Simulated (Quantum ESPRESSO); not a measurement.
# Grüneisen parameters and expansion of AlP (F-43m), part 3 of 8

Aim: how the vibrations of AlP shift with volume, and the expansion that follows.

Measurements to reproduce:
- heat capacity C_P per formula unit 42 J/mol/K and bulk modulus 86 GPa near room temperature (given in “High-Throughput Prediction of Finite-Temperature Properties using the Quasi-Harmonic Approximation”, 2016, arXiv:1603.06924)

Quantum ESPRESSO 7.5; DFT LDA, scalar-relativistic, plane waves, GBRV ultrasoft pseudopotentials.

So far. Step 2 (A first coarse run): The start is under -0.86 GPa at this level and looks like an insulator or semiconductor on this mesh. Step 3 (Relaxation): After the last step pw.x solved the final cell once more on a basis chosen for it, which moves the energy without moving the atoms.

The database entry behind the starting cell differs from later determinations by our own check (0.1 to 0.3 % short, probably kX units), so it need not match the best structure at ambient conditions.

## 4. Ground state at this cell

A tight ground state at this cell gives the energy of this member; its pressure is the stress at this cutoff, which can carry an offset from the finite basis.

scf.in reads:

```
 &control
    calculation='scf',
    prefix='x',
    outdir='./tmp',
    pseudo_dir='./pseudo',
    tprnfor=.true.,
    tstress=.true.,
 /
 &system
    ibrav=0,
    nat=2,
    ntyp=2,
    ecutwfc=40.0,
    ecutrho=240.0,
    occupations='fixed',
    nbnd=6,
 /
 &electrons
    conv_thr=1.0d-12,
    mixing_beta=0.7,
    electron_maxstep=100,
 /
ATOMIC_SPECIES
 Al     26.9815  Al.upf
 P      30.9738  P.upf
CELL_PARAMETERS angstrom
     0.000000000    2.716571505    2.716571505
     2.716571505    0.000000000    2.716571505
     2.716571505    2.716571505    0.000000000
ATOMIC_POSITIONS crystal
 Al     0.000000000   0.000000000   0.000000000
 P      0.250000000   0.250000000   0.250000000
K_POINTS automatic
 8 8 8 0 0 0
```

On the command line:

```sh
$ OMP_NUM_THREADS=1 mpirun -n 8 pw.x -nk 8 -in scf.in > scf.out
```

The program printed:

```text
[banner, memory and clock lines left out]
Program PWSCF v.7.5

     Message from routine setup:
     using ibrav=0 with symmetry is DISCOURAGED, use correct ibrav instead

     G-vector sticks info

     bravais-lattice index     =            0
     lattice parameter (alat)  =       7.2600  a.u.
     unit-cell volume          =     270.5765 (a.u.)^3
     number of atoms/cell      =            2
     number of atomic types    =            2
     number of electrons       =         8.00
     number of Kohn-Sham states=            6
     kinetic-energy cutoff     =      40.0000  Ry
     charge density cutoff     =     240.0000  Ry
     scf convergence threshold =      1.0E-12
     mixing beta               =       0.7000
     number of iterations used =            8  plain     mixing
     Exchange-correlation=  SLA  PZ   NOGX NOGC
                           (   1   1   0   0   0   0   0)

     celldm(1)=   7.259973  celldm(2)=   0.000000  celldm(3)=   0.000000
     celldm(4)=   0.000000  celldm(5)=   0.000000  celldm(6)=   0.000000

     crystal axes: (cart. coord. in units of alat)
               a(1) = (   0.000000   0.707107   0.707107 )
               a(2) = (   0.707107   0.000000   0.707107 )
               a(3) = (   0.707107   0.707107   0.000000 )

     reciprocal axes: (cart. coord. in units 2 pi/alat)
               b(1) = ( -0.707107  0.707107  0.707107 )
               b(2) = (  0.707107 -0.707107  0.707107 )
               b(3) = (  0.707107  0.707107 -0.707107 )

     PseudoPot. # 1 for Al read from file:
     ./pseudo/Al.upf
     Pseudo is Ultrasoft + core correction, Zval =  3.0
     Using radial grid of  893 points,  3 beta functions with:
                l(1) =   0
                l(2) =   1
                l(3) =   2
     Q(r) pseudized with  8 coefficients,  rinner =    0.900   0.900   0.900
                                                       0.900   0.900

     PseudoPot. # 2 for P  read from file:
     ./pseudo/P.upf
     Pseudo is Ultrasoft + core correction, Zval =  5.0
     Using radial grid of  903 points,  6 beta functions with:
                l(1) =   0
                l(2) =   0
                l(3) =   1
                l(4) =   1
                l(5) =   2
                l(6) =   2
     Q(r) pseudized with  8 coefficients,  rinner =    1.300   1.300   1.300
                                                       1.300   1.300

     atomic species   valence    mass     pseudopotential
     Al                3.00    26.98150     Al( 1.00)
     P                 5.00    30.97380     P ( 1.00)

     24 Sym. Ops. (no inversion) found

   Cartesian axes

     site n.     atom                  positions (alat units)
         1        Al     tau(   1) = (   0.0000000   0.0000000   0.0000000  )
         2        P      tau(   2) = (   0.3535534   0.3535534   0.3535534  )

     number of k points=    29
                       cart. coord. in units 2pi/alat
        k(    1) = (   0.0000000   0.0000000   0.0000000), wk =   0.0039062
        k(    2) = (   0.0883883   0.0883883  -0.0883883), wk =   0.0312500
        k(    3) = (   0.1767767   0.1767767  -0.1767767), wk =   0.0312500
        k(    4) = (   0.2651650   0.2651650  -0.2651650), wk =   0.0312500
        k(    5) = (  -0.3535534  -0.3535534   0.3535534), wk =   0.0156250
        k(    6) = (   0.1767767   0.0000000   0.0000000), wk =   0.0234375
        k(    7) = (   0.2651650   0.0883883  -0.0883883), wk =   0.0937500
        k(    8) = (   0.3535534   0.1767767  -0.1767767), wk =   0.0937500
        k(    9) = (  -0.2651650  -0.4419417   0.4419417), wk =   0.0937500
        k(   10) = (  -0.1767767  -0.3535534   0.3535534), wk =   0.0937500
        k(   11) = (  -0.0883883  -0.2651650   0.2651650), wk =   0.0937500
        k(   12) = (   0.0000000  -0.1767767   0.1767767), wk =   0.0468750
        k(   13) = (   0.3535534   0.0000000   0.0000000), wk =   0.0234375
        k(   14) = (   0.4419417   0.0883883  -0.0883883), wk =   0.0937500
        k(   15) = (  -0.1767767  -0.5303301   0.5303301), wk =   0.0937500
        k(   16) = (  -0.0883883  -0.4419417   0.4419417), wk =   0.0937500
[...]
k(   22) = (   0.3535534   0.1767767   0.0000000), wk =   0.0937500
        k(   23) = (  -0.2651650  -0.4419417   0.6187184), wk =   0.1875000
        k(   24) = (  -0.1767767  -0.3535534   0.5303301), wk =   0.0937500
        k(   25) = (  -0.1767767  -0.5303301   0.7071068), wk =   0.0937500
        k(   26) = (  -0.0883883  -0.4419417   0.6187184), wk =   0.1875000
        k(   27) = (   0.0000000  -0.3535534   0.5303301), wk =   0.0937500
        k(   28) = (  -0.7071068   0.1767767  -0.0000000), wk =   0.0468750
        k(   29) = (  -0.7071068   0.3535534   0.0000000), wk =   0.0234375

     Dense  grid:    16889 G-vectors     FFT dimensions: (  36,  36,  36)

     Smooth grid:     9305 G-vectors     FFT dimensions: (  30,  30,  30)

     Initial potential from superposition of free atoms

     starting charge       7.9977, renormalised to       8.0000
     Starting wfcs are    8 randomized atomic wfcs

     per-process dynamical memory:    17.1 Mb

     Self-consistent Calculation

     iteration #  1     ecut=    40.00 Ry     beta= 0.70
     Davidson diagonalization with overlap
     ethr =  1.00E-02,  avg # of iterations =  3.3

     total energy              =     -22.27110810 Ry
     estimated scf accuracy    <       0.09327022 Ry

     iteration #  2     ecut=    40.00 Ry     beta= 0.70
     Davidson diagonalization with overlap
     ethr =  1.17E-03,  avg # of iterations =  2.1

     total energy              =     -22.29076768 Ry
     estimated scf accuracy    <       0.01469137 Ry

     iteration #  3     ecut=    40.00 Ry     beta= 0.70
     Davidson diagonalization with overlap
     ethr =  1.84E-04,  avg # of iterations =  2.6

     total energy              =     -22.29327885 Ry
     estimated scf accuracy    <       0.00042349 Ry

     iteration #  4     ecut=    40.00 Ry     beta= 0.70
     Davidson diagonalization with overlap
     ethr =  5.29E-06,  avg # of iterations =  5.1

     total energy              =     -22.29331017 Ry
     estimated scf accuracy    <       0.00004082 Ry

     iteration #  5     ecut=    40.00 Ry     beta= 0.70
     Davidson diagonalization with overlap
     ethr =  5.10E-07,  avg # of iterations =  4.6

     total energy              =     -22.29332982 Ry
     estimated scf accuracy    <       0.00000109 Ry

     iteration #  6     ecut=    40.00 Ry     beta= 0.70
     Davidson diagonalization with overlap
     ethr =  1.37E-08,  avg # of iterations =  4.7

     total energy              =     -22.29333251 Ry
     estimated scf accuracy    <       0.00000003 Ry

     iteration #  7     ecut=    40.00 Ry     beta= 0.70
     Davidson diagonalization with overlap
     ethr =  3.74E-10,  avg # of iterations =  4.4

     total energy              =     -22.29333255 Ry
     estimated scf accuracy    <       0.00000001 Ry

     iteration #  8     ecut=    40.00 Ry     beta= 0.70
     Davidson diagonalization with overlap
     ethr =  1.57E-10,  avg # of iterations =  2.7

     total energy              =     -22.29333255 Ry
     estimated scf accuracy    <          6.2E-11 Ry

     iteration #  9     ecut=    40.00 Ry     beta= 0.70
     Davidson diagonalization with overlap
     ethr =  7.80E-13,  avg # of iterations =  7.7

     total energy              =     -22.29333255 Ry
     estimated scf accuracy    <          1.7E-11 Ry

     iteration # 10     ecut=    40.00 Ry     beta= 0.70
     Davidson diagonalization with overlap
     ethr =  2.12E-13,  avg # of iterations =  1.4

     total energy              =     -22.29333255 Ry
     estimated scf accuracy    <          7.3E-12 Ry

     iteration # 11     ecut=    40.00 Ry     beta= 0.70
     Davidson diagonalization with overlap
     ethr =  1.00E-13,  avg # of iterations =  2.3

     End of self-consistent calculation

          k = 0.0000 0.0000 0.0000 (  1139 PWs)   bands (ev):

    -6.6541   4.9721   4.9721   4.9721   8.1669   9.4378

          k = 0.0884 0.0884-0.0884 (  1173 PWs)   bands (ev):

    -6.4776   3.7114   4.8175   4.8175   8.5778   9.7268

          k = 0.1768 0.1768-0.1768 (  1164 PWs)   bands (ev):

    -5.9792   1.7181   4.5129   4.5129   8.1795  10.0358

          k = 0.2652 0.2652-0.2652 (  1155 PWs)   bands (ev):

    -5.3037   0.0346   4.2710   4.2710   7.7985   9.8426

          k =-0.3536-0.3536 0.3536 (  1170 PWs)   bands (ev):

    -4.9156  -0.7021   4.1835   4.1835   7.6622   9.6974

          k = 0.1768 0.0000 0.0000 (  1163 PWs)   bands (ev):

    -6.4184   3.8326   4.4798   4.4798   8.8016   9.2833

          k = 0.2652 0.0884-0.0884 (  1160 PWs)   bands (ev):

    -6.0249   2.2946   4.0995   4.1699   8.5832   9.6678

          k = 0.3536 0.1768-0.1768 (  1151 PWs)   bands (ev):

    -5.3919   0.5920   3.7123   3.8854   8.3654   9.7696

          k =-0.2652-0.4419 0.4419 (  1160 PWs)   bands (ev):

    -4.8470  -0.4833   3.3316   3.9046   8.2722   9.5621

          k =-0.1768-0.3536 0.3536 (  1151 PWs)   bands (ev):

    -4.9839  -0.2338   3.1762   4.1412   8.4420   9.6654

          k =-0.0884-0.2652 0.2652 (  1159 PWs)   bands (ev):

    -5.6210   1.1251   3.3261   4.5093   8.8140  10.1917

          k = 0.0000-0.1768 0.1768 (  1159 PWs)   bands (ev):

    -6.1923   2.7331   3.9192   4.8228   9.1338   9.5843

          k = 0.3536 0.0000 0.0000 (  1174 PWs)   bands (ev):

    -5.7473   2.0272   3.6371   3.6371   7.6921   8.9396

          k = 0.4419 0.0884-0.0884 (  1157 PWs)   bands (ev):

    -5.2110   0.9193   3.0093   3.3672   7.5898   8.8402

          k =-0.1768-0.5303 0.5303 (  1156 PWs)   bands (ev):

    -4.6461  -0.0430   2.2168   3.3713   7.6255  10.1845

          k =-0.0884-0.4419 0.4419 (  1154 PWs)   bands (ev):

    -4.5553  -0.1535   1.7730   3.6445   7.9643  11.0346

          k = 0.0000-0.3536 0.3536 (  1159 PWs)   bands (ev):

[...]
k = 0.5303-0.0000 0.0000 (  1150 PWs)   bands (ev):

[...]
k =-0.0884-0.6187 0.6187 (  1154 PWs)   bands (ev):

[...]
k = 0.0000-0.5303 0.5303 (  1144 PWs)   bands (ev):

[...]
k =-0.7071 0.0000 0.0000 (  1162 PWs)   bands (ev):

[...]
k = 0.3536 0.1768 0.0000 (  1153 PWs)   bands (ev):

[...]
k =-0.2652-0.4419 0.6187 (  1151 PWs)   bands (ev):

[...]
k =-0.1768-0.3536 0.5303 (  1154 PWs)   bands (ev):

[...]
k =-0.1768-0.5303 0.7071 (  1171 PWs)   bands (ev):

    -4.6976   0.2720   2.3791   2.9070   7.8461   8.7614

          k =-0.0884-0.4419 0.6187 (  1157 PWs)   bands (ev):

    -4.3213  -0.0915   1.6732   2.7325   8.2449  10.1251

          k = 0.0000-0.3536 0.5303 (  1153 PWs)   bands (ev):

    -4.4514   0.0474   1.5146   3.0688   8.7151  10.5036

          k =-0.7071 0.1768-0.0000 (  1156 PWs)   bands (ev):

    -4.2017  -0.2869   2.2302   2.3736   7.4983   8.4334

          k =-0.7071 0.3536 0.0000 (  1144 PWs)   bands (ev):

    -4.1739  -0.0540   1.6881   2.0454   9.2024  10.8451

     highest occupied, lowest unoccupied level (ev):     4.9721    6.3875

!    total energy              =     -22.29333255 Ry
     estimated scf accuracy    <          6.2E-13 Ry

     The total energy is the sum of the following terms:
     one-electron contribution =       3.60476445 Ry
     hartree contribution      =       1.81977475 Ry
     xc contribution           =     -10.19174721 Ry
     ewald contribution        =     -17.52612454 Ry

     convergence has been achieved in  11 iterations

     Forces acting on atoms (cartesian axes, Ry/au):

     atom    1 type  1   force =    -0.00000000    0.00000000    0.00000000
     atom    2 type  2   force =     0.00000000   -0.00000000    0.00000000

     Total force =     0.000000     Total SCF correction =     0.000000

     Computing stress (Cartesian axis) and pressure

          total   stress  (Ry/bohr**3)                   (kbar)     P=       -0.35
  -0.00000236  -0.00000000  -0.00000000           -0.35       -0.00       -0.00
  -0.00000000  -0.00000236  -0.00000000           -0.00       -0.35       -0.00
  -0.00000000  -0.00000000  -0.00000236           -0.00       -0.00       -0.35

     XML data file, charge density, pseudopotentials, collected wavefunctions
```

Elapsed: 1.9 s, on 8 MPI ranks of Arm Neoverse V1, shared host; 15 s of CPU time.

This step gave:

```yaml
pressure: -0.03500 GPa
gap_on_the_k_mesh: 1.415 eV
```

On a basis chosen for the relaxed cell the pressure is -0.035 GPa, small enough for phonons.

(Part 3 of 8 ends here.)

[Logs are printed without paths, hosts, clocks, repeated set-up lines and the standing remarks that a program may print on its own settings, such as how far it seeks lower states.]

[Hosts, paths, dates, database ids (printed as entryN), source tags and the programs' standing remarks are cut or masked in the printed files.]

[A step with changed settings may run another functional than the one named; its input shows which.]

[Of the runs on displaced cells, only some may be shown.]
